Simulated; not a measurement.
# Bands by layer and vacuum level of bilayer H-MoS2, part 3 of 3

Aim: the bands that angle-resolved photoemission would see on bilayer H-MoS2, and the vacuum level.

From the literature, measured:
- Band energy, upper valence subband at Gamma (VB maximum), binding energy against Fermi level (approximate): 1.3 eV (ARPES; MBE-grown, nominal 1.4 ML, bilayer growth on graphene/Ir(111); 20 K; Mixed-thickness sample (1.4 ML total coverage); relative to the substrate-dependent Fermi level). “Narrow photoluminescence peak of epitaxial MoS2 on graphene/Ir(111)”, 2018, arxiv:1809.01886.
- Band energy, valence band maximum at Gamma relative to Fermi level, bilayer: -1.25 eV (ARPES; CVD bilayer flake transferred onto epitaxial graphene on SiC; 300 K; Referenced to the Fermi level, so depends on doping and band alignment with the graphene/SiC substrate). “Large area molybdenum disulphide- epitaxial graphene vertical Van der Waals heterostructures”, 2016, pmc:4894673.
- Band energy, shift of valence band maximum towards Fermi level from monolayer to bilayer: 0.15 eV (spatially resolved valence-band photoemission (XPEEM); APCVD-grown islands on graphite; 20 K; Difference between two island locations on HOPG, from angle-integrated spectra relative to Fermi level; measurement temperature not shown in the passage). “Inter-Layer Coupling Induced Valence Band Edge Shift in Mono- to Few-Layer MoS2”, 2017, pmc:5233980.

DFT, PBE, plane-wave PAW, default files, scalar-relativistic.

So far, gap on the k-mesh (eV): step 2 (the crystal that the slab is cut from) 0.884.

## 4. Bands by layer (continued)

The DOS has structure finer than the step of the table below, so its rows give means over 1 eV, whole bins alone (the curve runs from -16.5 to 2.17 eV). Peaks (eV: height): total -12.6: 9.79, -4.2: 8.04, -3.6: 8.75, 1.9: 9.62; S 3p -5.8: 4.28, -4.2: 4.76, -3.6: 5.26, -2.3: 5.02; Mo 4d -5.8: 2.42, -3.6: 3.14, -1.2: 3.97, 1.9: 6.33; S 3s -12.6: 7.90; Mo 5p* -4.2: 0.162, -3.6: 0.135, -2.0: 0.146, -1.2: 0.149.

* holds the states left over by the projection beside any projected weight of its own. DOS against E, zero at the valence-band maximum; means over each step; values in states/eV/cell:

```csv
E (eV),total,S 3p,Mo 4d,S 3s,Mo 5p*,Mo 5s
-16,0,0,0,0,0,0
-15,0.184,0.00324,8.5e-4,0.104,4.0e-4,0.0762
-14,1.20,0.0458,0.0266,0.781,0.0103,0.340
-13,5.65,0.159,0.650,4.57,0.0564,0.200
-12,0.964,0.0124,0.167,0.774,0.00525,0.00336
-11,0,0,0,0,0,0
-10,0,0,0,0,0,0
-9,0,0,0,0,0,0
-8,0,0,0,0,0,0
-7,0.0468,0.0302,0.0112,0.00188,6.3e-4,0.00283
-6,4.17,2.59,1.28,0.0879,0.0658,0.152
-5,3.37,2.15,0.978,0.131,0.0575,0.0507
-4,6.27,3.80,1.90,0.306,0.113,0.141
-3,4.20,2.46,1.56,0.0766,0.0814,0.0155
-2,5.44,3.96,1.22,0.128,0.116,0.0186
-1,4.29,1.65,2.45,0.0557,0.0934,0.0378
0,0.210,0.0770,0.122,0.00753,0.00302,6.3e-4
1,0.779,0.254,0.471,0.0136,0.0296,0.0101
```

Sums over each group's atoms; a table of it gives point samples, which can step over narrow peaks. The DOS of the group by E, zero at the valence-band maximum; 7 of 10 lines; values in states/eV:

```csv
E (eV),other layers: S 3p,layer 2: Mo 4d,other layers: Mo 4d,layer 1: S 3p,layer 3: S 3p,other layers: S 3s,layer 1: S 3s
-16,0,0,0,0,0,0,0
-15,1.5e-4,4.4e-5,4.4e-5,1.1e-4,4.4e-5,0.00777,0.00297
-14,0.0227,0.0113,0.0113,0.0105,0.0122,0.366,0.169
-13,0.0935,0.261,0.261,0.0451,0.0484,2.22,1.08
-12,1.1e-5,2.4e-4,2.4e-4,7.4e-6,3.4e-6,0.00104,7.0e-4
-11,0,0,0,0,0,0,0
-10,0,0,0,0,0,0,0
-9,0,0,0,0,0,0,0
-8,0,0,0,0,0,0,0
-7,9.0e-6,4.0e-6,4.0e-6,3.3e-6,5.7e-6,0,0
-6,1.44,0.707,0.707,0.603,0.835,0.0486,0.0269
-5,0.711,0.283,0.283,0.357,0.354,0.0341,0.0153
-4,1.49,0.685,0.685,0.793,0.694,0.134,0.0742
-3,0.956,0.702,0.702,0.474,0.482,0.0193,0.00700
-2,2.10,0.572,0.572,1.08,1.02,0.0576,0.0296
-1,0.763,1.48,1.48,0.389,0.375,0.0292,0.0132
0,0.0418,0.0495,0.0495,0.00368,0.0382,0.00425,0.00131
1,0.0218,0.0356,0.0356,0.00936,0.0124,0.00128,1.4e-4
2,1.46,2.80,2.80,0.832,0.629,0.0704,0.0414
```

This run's widths, added to any smearing of the DOS itself: Gaussian 0.1 eV, Lorentzian 0.2 eV. Intensity against binding energy, zero at the valence-band maximum; values in % of the maximum within 13 eV:

```csv
binding energy (eV),60 eV,100 eV,1486.7 eV,9251.7 eV
-1,1.08,0.861,0.621,0.168
0,4.97,3.41,3.19,0.808
1,61.6,36.7,40.1,8.99
2,71.4,74.5,31.9,8.37
3,52.4,44.2,28.2,6.68
4,67.3,63.5,34.5,11.5
5,36.4,35.0,18.1,5.31
6,53.2,49.4,27.8,8.21
7,2.72,2.57,1.45,0.512
8,1.06,0.994,0.614,0.285
9,0.733,0.698,0.488,0.307
10,0.743,0.724,0.584,0.473
11,1.25,1.24,1.14,1.07
12,7.16,7.11,7.03,6.96
13,66.2,69.2,67.0,69.8
14,13.0,14.6,13.9,16.7
15,1.65,1.81,1.73,2.05
16,0.491,0.510,0.467,0.483
```

Maxima picked by a test of local sharpness, so broad peaks and shoulders can be missing; peaks within 0.45 eV of a curve's cut are left out. Valence peaks, by row:

```csv
photon energy (eV),binding energy (eV),height (% of the maximum within 13 eV),main shell,its share (%)
60,12.65,100,S 3s,81.94
60,5.754,71.88,S 3p,59.97
60,5.554,72.82,S 3p,61.74
60,4.254,82.54,S 3p,60.79
60,3.604,90.27,S 3p,59.18
60,2.304,83.9,S 3p,66.95
60,1.254,76.65,Mo 4d,55.72
100,12.65,100,S 3s,94.1
100,5.554,67.08,S 3p,89.86
100,4.254,79.08,S 3p,84.9
100,3.604,80.37,S 3p,89.08
100,2.254,83.14,S 3p,91.34
100,1.354,55.62,S 3p,85.91
1487,12.65,100,S 3s,85.82
1487,5.754,37.53,Mo 4d,60.02
1487,5.554,36.96,Mo 4d,58.62
1487,4.254,43.18,Mo 4d,50.23
1487,3.604,46.82,Mo 4d,61.56
1487,2.404,40.81,Mo 4d,55.24
1487,1.254,46.43,Mo 4d,76.65
9252,12.65,100,S 3s,96.23
9252,5.754,10.35,Mo 4d,41.27
9252,5.554,10.24,Mo 4d,40.13
9252,4.254,16.36,S 3s,43.18
9252,3.604,11.93,Mo 4d,45.81
9252,2.354,10.91,Mo 4d,37.79
9252,1.254,10.75,Mo 4d,62.74
```

From the valence-band maximum. Table of planar mean, electrostatic potential by z:

```csv
z (Å),"planar mean, electrostatic potential (eV)"
0.0,5.44
0.5,5.44
1.0,5.44
1.5,5.44
2.0,5.44
2.5,5.44
3.0,5.44
3.5,5.44
4.0,5.44
4.5,5.43
5.0,5.42
5.5,5.35
6.0,5.02
6.5,3.44
7.0,-3.44
7.5,-8.19
8.0,-7.51
8.5,-9.99
9.0,-18.7
9.5,-14.6
10.0,-6.77
10.5,-8.44
11.0,-6.47
11.5,1.39
12.0,4.33
12.5,3.71
13.0,-1.98
13.5,-7.97
14.0,-7.93
14.5,-8.67
15.0,-18.0
15.5,-16.1
16.0,-7.14
16.5,-8.32
17.0,-7.24
17.5,0.278
18.0,4.40
18.5,5.22
19.0,5.39
19.5,5.43
20.0,5.44
20.5,5.44
21.0,5.44
21.5,5.44
22.0,5.44
22.5,5.44
23.0,5.44
23.5,5.44
24.0,5.44
```

The intensity has structure finer than the step of the table below, so its rows give means over 1 eV, whole bins alone (the curve runs from -16.5 to 1.47 eV). Peaks (eV: height): S K-beta -5.6: 77.2, -3.7: 91.4, -2.2: 99.9; S K-beta, E along x -5.6: 86.5, -3.6: 97.6; S K-beta, E along y -5.6: 86.5, -3.6: 97.6; S K-beta, E along z -4.3: 113, -2.2: 125; S L2,3 -12.6: 98.8.

Shapes are the site's partial DOS without matrix elements, which overweights lines from ligand s bands. The intensity by emission energy less the core level's binding energy, zero at the valence-band maximum; means over each step; values in % of the unpolarised maximum:

```csv
emission energy less the core level's binding energy (eV),S K-beta,"S K-beta, E along x","S K-beta, E along y","S K-beta, E along z","S L2,3",Mo L-beta2
-16,0.396,0.382,0.382,0.425,0.113,2.94
-15,0.696,0.635,0.635,0.818,2.02,4.89
-14,1.84,1.73,1.73,2.06,13.0,10.2
-13,3.60,3.38,3.38,4.04,65.8,20.3
-12,1.68,1.48,1.48,2.08,15.4,16.7
-11,1.11,1.09,1.09,1.15,0.283,8.93
-10,1.40,1.41,1.41,1.39,0.109,7.49
-9,2.10,2.14,2.14,2.01,0.0612,9.05
-8,3.83,3.98,3.98,3.54,0.0442,14.1
-7,12.4,13.3,13.3,10.8,0.106,28.5
-6,58.8,65.2,65.2,46.1,1.36,59.2
-5,68.5,69.3,69.3,67.1,2.21,78.4
-4,88.5,84.2,84.2,97.0,4.47,94.5
-3,80.1,82.8,82.8,74.6,1.35,99.0
-2,91.4,79.2,79.2,116,1.94,95.5
-1,47.0,38.5,38.5,64.2,0.850,86.6
0,11.0,8.82,8.82,15.3,0.142,45.3
```

Shapes are the site's partial DOS without matrix elements, which overweights lines from ligand s bands. Emission peaks, by row:

```csv
line,energy (eV),height (%)
S K-beta,-5.604,77.25
S K-beta,-3.704,91.51
S K-beta,-2.204,100
"S K-beta, E along x",-5.604,86.71
"S K-beta, E along x",-3.604,97.71
"S K-beta, E along x",-2.254,87.5
"S K-beta, E along y",-5.604,86.71
"S K-beta, E along y",-3.604,97.71
"S K-beta, E along y",-2.254,87.5
"S K-beta, E along z",-5.654,58.62
"S K-beta, E along z",-4.304,113.9
"S K-beta, E along z",-2.204,125.1
"S L2,3",-12.65,100
"S L2,3",-4.254,7.156
Mo L-beta2,-12.7,22.79
Mo L-beta2,-3.404,100
Mo L-beta2,-1.454,95.48
```

The spectra weight each projected shell by its atomic cross section (Dirac–Hartree–Slater) and angular factor, for unpolarised light with the analyser at 54.7° from the beam. Broadening, on top of any smearing of the DOS itself: a Gaussian of 0.1 eV and a Lorentzian of 0.2 eV plus 0 times the binding energy (full widths), Fermi edge at 300 K. Each atom is damped by exp[−depth/(λ cos θ)], θ = 45° from the normal, λ from the universal curve. Curves are cut 10 eV under the photon energy, above any shell that the free atom's threshold puts out of reach, or at the lower edge of the window: 16.6 eV at 60 eV, 16.6 eV at 100 eV, 16.6 eV at 1486.7 eV and 16.6 eV at 9251.7 eV. A star in tables and legends marks shells that hold the states left over by the projection (1.1 % of the filled ones), a stand-in for orbitals that the files don't project on. Dipole terms alone, which is rough above 3 keV; no background, satellites or final-state effects.

How the area divides among the shells (%):

```csv
shell,60 eV,100 eV,1486.7 eV,9251.7 eV
S 3s,20.5,25.6,34.3,70.5
S 3p,46.5,67.7,21.4,8.4
Mo 5s,0.3,0.4,1.1,5.7
Mo 4d,32.5,6.3,43.0,14.9
```

Regions along c: top from 14.4 to 20.8 Å, middle from 11.0 to 13.3 Å. The middle region lies between layers and holds no atom.

States with weight above 0.08 nearest the zero at K of the zone, within the window kept, -6.5 to 2.5 eV (levels that the program groups as degenerate share a row):

```csv
E (eV),"weight, total","weight, top","weight, middle"
-5.19,2.00,0.51,0.23
-4.70,1.00,0.32,0.09
-4.54,1.00,0.30,0.07
-4.11,2.00,0.69,0.42
-3.43,2.00,0.62,0.21
-2.64,2.00,0.60,0.45
-0.54,1.00,0.43,0.05
-0.44,1.00,0.44,0.03
1.30,2.00,0.86,0.02
2.23,1.00,0.34,0.20
```

States with weight above 0.08 nearest the zero at Γ of the zone, within the window kept, -6.5 to 2.5 eV (levels that the program groups as degenerate share a row):

```csv
E (eV),"weight, total","weight, top","weight, middle"
-3.07,2.00,0.81,0.04
-3.06,2.00,0.81,0.04
-2.90,1.00,0.28,0.27
-1.95,2.00,0.70,0.08
-1.92,2.00,0.71,0.07
-1.78,1.00,0.36,0.14
-0.75,1.00,0.39,0.07
0.00,1.00,0.26,0.25
2.34,2.00,0.58,0.23
2.36,2.00,0.70,0.14
```

States with weight above 0.08 nearest the zero at M of the zone, within the window kept, -6.5 to 2.5 eV (levels that the program groups as degenerate share a row):

```csv
E (eV),"weight, total","weight, top","weight, middle"
-2.52,1.00,0.29,0.28
-2.37,1.00,0.31,0.20
-1.46,1.00,0.29,0.10
-1.34,1.00,0.29,0.08
-1.18,1.00,0.38,0.10
-1.11,1.00,0.37,0.10
1.86,1.00,0.47,0.02
1.88,1.00,0.47,0.01
2.30,1.00,0.42,0.05
2.45,1.00,0.43,0.03
```

The largest force component on a free atom is 0.105 eV/Å. The relaxation held a dispersion term that this run leaves out, so the two needn't agree; the term doesn't enter the levels.

## 5. Constant-energy maps

Analysers record intensity over the zone at fixed energy, so the same weights are taken on a square grid of wave vectors.

File input.yaml:

```yaml
crystal:
  lattice:
    - [3.1517324507, 0.0, 0.0]
    - [-1.5758662253, 2.7294803682, 0.0]
    - [0.0, 0.0, 24.292296]
  atoms:
    - { symbol: S, position: [0.3333333333, 0.6666666667, 0.6896766766] }
    - { symbol: Mo, position: [0.6666666667, 0.3333333333, 0.6251161023] }
    - { symbol: S, position: [0.3333333333, 0.6666666667, 0.5606439289] }
    - { symbol: S, position: [0.6666666667, 0.3333333333, 0.4393560711] }
    - { symbol: Mo, position: [0.3333333333, 0.6666666667, 0.3748838977] }
    - { symbol: S, position: [0.6666666667, 0.3333333333, 0.3103233234] }
kpoints:
  mp_grid: { grid: [12, 12, 1] }
scf:
  occupations: { method: fermi_dirac, width: 0.02 }
  n_extra_bands: 8
hamiltonian:
  xc: pbe
  pseudopotentials: { kind: paw }
output:
  forces: true
  write_potential: true
  volumetric_format: []
  eigenstates:
    kpoints:
      - [0.28821, -0.2605332, 0.0]
      - [0.3771838, -0.3050201, 0.0]
      - [0.4661575, -0.349507, 0.0]
      - [-0.4448687, -0.3939938, 0.0]
      - [-0.355895, -0.4384807, 0.0]
      - [-0.2669212, -0.4829676, 0.0]
      # [... 76 more points ...]
      - [-0.0889737, 0.0444869, 0.0]
      - [0.0, 0.0, 0.0]
    e_range: [-3.0, 1.5]
    unfold:
      supercell_matrix: [[1, 0, 0], [0, 1, 0], [0, 0, 1]]
      layers:
        axis: 3
        edges: [0.144079, 0.405385, 0.451678, 0.548322, 0.594615, 0.855921]
```

Command:

```sh
> dft run input.yaml --threads 2 --pin off --max-ram 4096MiB --backend cpu --events-out ev --progress --plain --runs-dir out
```

Numbers of over 12 decimals in the logs are rounded to 6 here.

What it wrote:

```text
[...]
Crystal: 6 atoms, lattice volume = 208.977 Å³
Basis set: ecut = 420 eV, 4029 PW (Γ), exchange–correlation on 48×48×360 points (8 copies of the dense FFT grid, shifted against one another)
Bands: 34, of which v1, the nominal top of the filled ones, is band 26 counted from 1 (25 counted from 0)
Symmetry: 12 space group operations
[...]
k-points: 19 of 144
[...]
SCF iter   1: F=—  HF=-13525.543607 eV  |F-HF|=—  |Δ(HF+E_count)|=         —  Δρ=4.26e-3  dr2=8.45e-2  ethr=1.77e-3  ⟨swp⟩=11.7  Hψ=3775  notcnv=0  defer=1
[...]
SCF iter   8: F=-13525.551660 eV  HF=-13525.551660 eV  |F-HF|=4.60e-8  |Δ(HF+E_count)|=   2.37e-7  Δρ=3.06e-6  dr2=2.16e-8  ethr=1.92e-10  ⟨swp⟩=17.5  Hψ=5774  notcnv=0
SCF 1 converged in 8 iterations: F = -13525.551660 eV  dr2 = 2.16e-8
[...]
SCF converged after 8 iterations
Free energy (F): -13525.551660 eV
[...]
Internal energy: -13525.551660 eV  (E = F + TS)
E sigma→0 (E₀):  -13525.551660 eV
Fermi energy:    3.435534 eV
[...]
--- Forces (eV/Å), atoms counted from 1 ---
  atom   1  S      0.00000000     0.00000000     0.10519486
  atom   2  Mo     0.00000000     0.00000000     0.08565964
  atom   3  S      0.00000000     0.00000000     0.01175393
  atom   4  S     -0.00000000    -0.00000000    -0.01175393
  atom   5  Mo    -0.00000000    -0.00000000    -0.08565964
  atom   6  S     -0.00000000    -0.00000000    -0.10519486
  max |Σ_I F_I| component: 1.39e-17 eV/Å
--- Band table (eV; the first three rows and the last of 19) ---
  k-point 0: bands = [... 22 lower, 0.9182, 1.0599, 2.0893, 2.8398, 5.1764, 5.1764, 5.1983, 5.1983, ... 4 higher]
  k-point 1: bands = [... 22 lower, 1.0458, 1.4248, 2.0749, 2.6915, 5.0563, 5.0699, 5.1467, 5.2002, ... 4 higher]
  k-point 2: bands = [... 22 lower, 1.0711, 1.4791, 1.9366, 2.2085, 4.5998, 4.8248, 4.9601, 4.9695, ... 4 higher]
  k-point 18: bands = [... 22 lower, 0.2039, 0.2039, 2.2991, 2.3958, 4.1404, 4.1404, 5.0743, 5.6499, ... 4 higher]
```

The job ended after 22 s (2 threads of Intel Xeon Platinum 8175M at 2.50GHz (Skylake/Cascade Lake), shared host; peak memory 0.66 GiB; 42 s of CPU time).

A(k, E = -0.30 eV), top over kx and ky. Zero: valence-band maximum; centre [0, 0, 0]; axes [1, 0, 0], [0, 1, 0].

Values in eV⁻¹, 12 rows by 16 columns, each cell a mean:
```
0.050 0.046 0.065 0.134 0.188 0.106 0.064 0.051 0.051 0.064 0.106 0.188 0.134 0.065 0.046 0.050
0.058 0.046 0.066 0.197 0.377 0.194 0.091 0.062 0.062 0.091 0.194 0.377 0.197 0.066 0.046 0.058
0.049 0.046 0.064 0.114 0.136 0.081 0.056 0.049 0.049 0.056 0.081 0.136 0.114 0.064 0.046 0.049
0.045 0.049 0.059 0.062 0.053 0.048 0.050 0.052 0.052 0.050 0.048 0.053 0.062 0.059 0.049 0.045
0.064 0.087 0.074 0.050 0.045 0.053 0.097 0.151 0.151 0.097 0.053 0.045 0.050 0.074 0.087 0.064
0.265 0.273 0.085 0.048 0.051 0.088 0.328 0.426 0.426 0.328 0.088 0.051 0.048 0.085 0.273 0.265
0.265 0.273 0.085 0.048 0.051 0.088 0.328 0.426 0.426 0.328 0.088 0.051 0.048 0.085 0.273 0.265
0.064 0.087 0.074 0.050 0.045 0.053 0.097 0.151 0.151 0.097 0.053 0.045 0.050 0.074 0.087 0.064
0.045 0.049 0.059 0.062 0.053 0.048 0.050 0.052 0.052 0.050 0.048 0.053 0.062 0.059 0.049 0.045
0.049 0.046 0.064 0.114 0.136 0.081 0.056 0.049 0.049 0.056 0.081 0.136 0.114 0.064 0.046 0.049
0.058 0.046 0.066 0.197 0.377 0.194 0.091 0.062 0.062 0.091 0.194 0.377 0.197 0.066 0.046 0.058
0.050 0.046 0.065 0.134 0.188 0.106 0.064 0.051 0.051 0.064 0.106 0.188 0.134 0.065 0.046 0.050
```
Columns: kx (Å⁻¹) from -1.42 to 1.42; rows upwards: ky (Å⁻¹) from -1.42 to 1.42.

A(k, E = -0.80 eV), top over kx and ky. Zero: valence-band maximum; centre [0, 0, 0]; axes [1, 0, 0], [0, 1, 0].

Ten even steps from '0' (0.09 eV⁻¹) to '9' (2.26 eV⁻¹):
```
00199410001499100
00091393039319000
00091393039319000
00199410001499100
00042000000024000
00100000000000100
18600013431000681
84800035453000848
11800044444000811
84800035453000848
18600013431000681
00100000000000100
00042000000024000
00199410001499100
00091393039319000
00091393039319000
00199410001499100
```
Columns: kx (Å⁻¹) from -1.42 to 1.42; rows upwards: ky (Å⁻¹) from -1.42 to 1.42.

Levels are drawn here with a half width of 0.1 eV, so heights of A(k,E) don't compare between steps with other widths.

In the map at -0.30 eV the intensity peaks 0.25 Å⁻¹ from the map's centre (the map runs past the first zone), and 10 % of the points pass 30 % of that peak; the grid step of 0.18 Å⁻¹ is coarse against sharp contours.

## 6. Results

| Item | Value |
| --- | --- |
| ionisation potential | 5.44 eV |
| electron affinity (Kohn–Sham) | 4.21 eV |

**Reading.** The valence top of bilayer H-MoS2 lies 5.44 eV below the vacuum and the lowest empty level 4.21 eV. The gap on the path is indirect, from Γ to a point between K and Γ. The scalar-relativistic gap is 0.34 eV wider than in the crystal as given, the usual direction, since the bands that disperse along the stacking narrow in few sheets; relaxation of the sheet may add to it. At 1486.7 eV the valence spectrum has its highest listed peaks within 13 eV at 1.3 eV (Mo 4d), 2.4 eV (Mo 4d), 3.6 eV (Mo 4d), 4.3 eV (Mo 4d) and 12.7 eV (S 3s). The shell named is the one with most of the intensity, cross sections included, not always the one with most states there. In the main run, from 1486.7 eV towards hard X-rays the S 3s share grows by 36 points, as its cross section falls more slowly with photon energy than those of the shells it gains on. No difference from the measured values is worked out, since they weren't matched one to one with these outputs. The affinity uses the Kohn–Sham gap, which is too small, so the true affinity is lower and the true ionisation potential usually higher.

[Logs are printed without paths, hosts, clocks, repeated set-up lines and the standing remarks that a program may print on its own settings, such as how far it seeks lower states.]

[Hosts, paths, dates, database ids (printed as entryN), source tags and the programs' standing remarks are cut or masked in the printed files.]

[Maps of the electrostatic potential energy from the program leave out the sawtooth potential of an applied field or a dipole correction, so their vacuum need not be flat; work functions include it.]
